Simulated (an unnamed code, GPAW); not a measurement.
## Optical response of a layer of Ba2P (model structure)

Aim: how much light one layer of Ba2P (model structure) absorbs, and at which energies. The structure is a model built here, which may or may not match a known phase. The cell is first relaxed with the unnamed code.

Method: DFT, revPBE, plane-wave PAW (GPAW data sets), scalar-relativistic, RPA, optical limit, in GPAW 26.7.0.

This is a report of a sequence of runs, with most program output left out.

## (1) The starting structure

The cell holds 3 atoms: 2 Ba and 1 P. Its edges and angles: a = 4.290 Å, b = 4.290 Å, c = 30.186 Å, α = 90.0°, β = 90.0°, γ = 60.0°. All N replaced by P in a single layer of Ba2N. Vacuum lies along c. The height across the vacuum is the one that the program set for its solve, not the one typed.

## (2) Relaxation

The structure was built or cut out here, so it is relaxed before any spectrum is computed.

This step: DFT, revPBE, plane-wave PAW, default files, scalar-relativistic, relaxation (unnamed code).

File input.yaml:

```yaml
crystal:
  lattice:
    - [4.289558081, 0.0, 0.0]
    - [2.1447790405, 3.7148662691, 0.0]
    - [0.0, 0.0, 18.9988205]
  atoms:
    - { symbol: Ba, position: [0.3333333333, 0.3333333333, 0.58402512] }
    - { symbol: Ba, position: [0.6666666667, 0.6666666667, 0.41597488] }
    - { symbol: P, position: [0.0, 0.0, 0.5] }
  periodic: [true, true, false]
kpoints:
  mp_grid: { grid: [6, 6, 1] }
scf:
  occupations: { method: fermi_dirac, width: 0.05 }
hamiltonian:
  xc: revpbe
output:
  forces: true
  stress: true
  write_density: true
  write_potential: true
  elf: true
  volumetric_format: npy
relax:
  f_tol: 0.02
  max_steps: 50
  cell: {}
```

Command:

```
> dft run input.yaml --threads 1 --pin off --max-ram 4096MiB --backend cpu --events-out ev --progress --plain --runs-dir out
```

Wall time 37 s (1 thread of Arm Neoverse V1, shared host); peak memory 0.61 GiB.

With the open boundary the program solves in a cell lengthened to 30.2 Å along the normal; volumes below are of that cell.

Relaxation path:

```tsv
step	energy less that of the first step (eV)	largest force component (eV/Å)	volume (Å³)
1	0.0000	1.5839	481.01
2	-0.4086	0.0979	491.45
3	-0.5407	0.0110	521.80
4	-0.6145	0.0278	566.37
5	-0.6153	0.0132	571.10
6*	-0.6178	0.0131	571.10
```

Relaxation steps marked * repeat the geometry before them on a plane-wave basis chosen anew for their cell, so energy and pressure can jump there.

Forces are held to the 12 operations that the run works with; a distortion that breaks them can't arise in this run.

```tsv
cell as run	before	after	change
a (Å)	4.290	4.674	+9.0 %
b (Å)	4.290	4.674	+9.0 %
```

The atoms that moved most (Å, along periodic axes as changes of fractional coordinates times the final cell, across vacuum about the mean position):

```tsv
atom	dx	dy	dz	length
Ba1	0.000	0.000	0.103	0.103
Ba2	0.000	0.000	-0.103	0.103
```

The relaxed structure:

```
Ba P
1.0
     4.67402    0.00000    0.00000
     2.33701    4.04782    0.00000
     0.00000    0.00000   30.18551
Ba P
2 1
Direct
  0.33333 0.33333 0.37101
  0.66667 0.66667 0.25839
  0.00000 0.00000 0.31470
```

The relaxation ends with a largest force component of 0.013 eV/Å.

## (3) Ground state

First the ground state: is it a metal or has it a gap?

This step: DFT, revPBE, plane-wave PAW (GPAW data sets), scalar-relativistic, ground state (GPAW 26.7.0).

The cell differs from the one that the last finished run ended in (c 30.186 → 18.999 Å).

File gs.py:

```python
from ase import Atoms
from ase.dft.bandgap import bandgap
from gpaw import GPAW, PW, FermiDirac

atoms = Atoms(['Ba', 'Ba', 'P'],
              cell=[[4.674018050727, -0.000000000029, 0.000000000000],
                    [2.337009025388, 4.047818369662, 0.000000000000],
                    [0.000000000000, 0.000000000000, 18.998820500000]],
              scaled_positions=[[0.333333333333, 0.333333333333, 0.589468373000],
                                [0.666666666667, 0.666666666667, 0.410531627000],
                                [1.000000000000, 0.000000000000, 0.500000000000]],
              pbc=[True, True, False])
atoms.calc = GPAW(mode=PW(450), xc='revPBE', kpts={'size': (6, 6, 1), 'gamma': True},
                  occupations=FermiDirac(0.05), maxiter=150, txt='gs.txt')
print('energy (eV)', atoms.get_potential_energy())
print('Fermi level (eV)', atoms.calc.get_fermi_level())
print('valence electrons', atoms.calc.get_number_of_electrons())
print('gap (eV)', bandgap(atoms.calc, output=None)[0])
print('direct gap (eV)', bandgap(atoms.calc, direct=True, output=None)[0])
atoms.calc.write('gs.gpw')
```

Command:

```
> OMP_NUM_THREADS=1 python gs.py
```

This step gave:

| Item | Value |
| --- | --- |
| energy | -10.52 eV |
| Fermi energy | 0.7373 eV |
| electrons | 25 |

There are states at the Fermi level within the smearing, so the occupations stay smeared and the carriers get a Drude term.

## (4) Bands for the response

The response needs many more empty bands than the density does.

This step: DFT, revPBE, plane-wave PAW (GPAW data sets), scalar-relativistic, bands at fixed density (GPAW 26.7.0).

File nscf.py:

```python
from ase.dft.bandgap import bandgap
from gpaw import GPAW, FermiDirac

calc = GPAW('gs.gpw').fixed_density(kpts={'size': (20, 20, 1), 'gamma': True}, nbands=69, convergence={'bands': 63},
                                    occupations=FermiDirac(0.05), txt='nscf.txt')
print('gap (eV)', bandgap(calc, output=None)[0])
print('direct gap (eV)', bandgap(calc, direct=True, output=None)[0])
print('top band over the Fermi level (eV)', min(calc.get_eigenvalues(kpt=k)[62] for k in range(len(calc.get_ibz_k_points()))) - calc.get_fermi_level())
calc.write('full.gpw', mode='all')
```

Command:

```
> OMP_NUM_THREADS=1 python nscf.py
```

## (5) Dielectric function, RPA

Transitions between filled and empty bands, summed over the zone, give the optical response, so mesh, band count and broadening shape it.

The induced potential is part of this response.

This step: DFT, revPBE, plane-wave PAW (GPAW data sets), scalar-relativistic, RPA, optical limit (GPAW 26.7.0).

File df.py:

```python
from gpaw.response.df import DielectricFunction

df = DielectricFunction('full.gpw', frequencies={'type': 'nonlinear', 'domega0': 0.03, 'omega2': 8},
                        ecut=30,
                        eta=0.05,
                        nbands=63,
                        truncation='2D',
                        rate=0.05,
                        txt='df.txt')
for direction in ['x', 'z']:
    df.get_polarizability(xc='RPA', direction=direction, filename=f'df_{direction}.csv')
```

Command:

```
> OMP_NUM_THREADS=1 python df.py
```

The absorbance of the free sheet, E ∥ x has structure finer than the step of the table below, so its rows give means over 0.25 eV, whole bins alone (the curve runs from 0.305 to 12.9 eV). Peaks (eV: height): 2.432: 6.35, 3.179: 8.12, 3.936: 7.12, 5.173: 6.66, 6.229: 10.4.

Sum at mesh points, not converged in k. The absorbance of the free sheet, E ∥ x by photon energy; means over each step:

```tsv
photon energy (eV)	absorbance of the free sheet, E ∥ x (%)
0.50	3.15
0.75	1.39
1.00	0.613
1.25	0.553
1.50	0.831
1.75	2.13
2.00	3.50
2.25	4.90
2.50	6.06
2.75	5.44
3.00	6.65
3.25	7.55
3.50	6.27
3.75	5.86
4.00	6.53
4.25	5.91
4.50	5.55
4.75	5.63
5.00	5.52
5.25	5.97
5.50	6.41
5.75	7.12
6.00	7.34
6.25	9.72
6.50	7.76
6.75	5.92
7.00	4.58
7.25	3.61
7.50	3.17
7.75	2.77
8.00	2.36
8.25	2.49
8.50	2.28
8.75	2.12
9.00	2.08
9.25	2.13
9.50	2.45
9.75	2.36
10.00	2.14
10.25	2.23
10.50	2.35
10.75	2.06
11.00	1.90
11.25	1.73
11.50	1.62
11.75	1.74
12.00	1.81
12.25	1.86
12.50	1.88
12.75	2.04
```

The Im polarisability per area has structure finer than the step of the table below, so its rows give means over 0.5 eV, whole bins alone (the curve runs from 0.305 to 12.9 eV). Peaks (eV: height): E ∥ x 2.43: 4.39, 3.18: 4.37, 3.94: 3.06, 6.23: 2.94; E ∥ z 1.42: 0.651, 1.73: 0.605, 2.24: 0.993, 2.43: 0.990, 3.47: 0.869, 4.47: 0.437, 10.17: 0.422.

Sum at mesh points, not converged in k. The Im polarisability per area by photon energy; means over each step:

```tsv
photon energy (eV)	E ∥ x (Å)	E ∥ z (Å)
1.0	1.19	0.0628
1.5	1.05	0.460
2.0	2.84	0.533
2.5	3.80	0.868
3.0	3.73	0.475
3.5	3.05	0.640
4.0	2.65	0.283
4.5	2.09	0.298
5.0	1.92	0.171
5.5	1.97	0.172
6.0	2.23	0.220
6.5	2.09	0.199
7.0	1.08	0.171
7.5	0.694	0.297
8.0	0.504	0.344
8.5	0.431	0.335
9.0	0.371	0.366
9.5	0.404	0.290
10.0	0.350	0.382
10.5	0.348	0.322
11.0	0.273	0.315
11.5	0.231	0.314
12.0	0.242	0.276
12.5	0.243	0.234
```

## (6) What came out

What this shows: At this level (revPBE, RPA) the Ba2P sheet is metallic or nearly so and absorbs 4.7 % of green light at normal incidence. The carriers' damping of 0.05 eV is typed, not computed; it shapes the response at the lowest energies. Spin-orbit coupling is left out although heavy atoms are present. The curves end at 13 eV, about where the summed bands run out. GPAW gives the polarisability directly, with the Coulomb interaction cut off across the sheet. GPAW's carrier term has the form −ωp²/(ω + i·rate)², which damps like twice the rate and fails at low energy, so the curves leave the lowest energies out. The sum runs over mesh points 0.08 Å⁻¹ apart with no interpolation, so peaks are partly noise of the mesh, and the Drude plasma energy, a sum over the Fermi surface, isn't converged.

[Machine, clock and banner lines and Python warnings are left out of the logs.]

[Logs are printed without paths, hosts, clocks, repeated set-up lines and the standing remarks that a program may print on its own settings, such as how far it seeks lower states.]

[Hosts, paths, dates, database ids (printed as entryN), source tags and the programs' standing remarks are cut or masked in the printed files.]
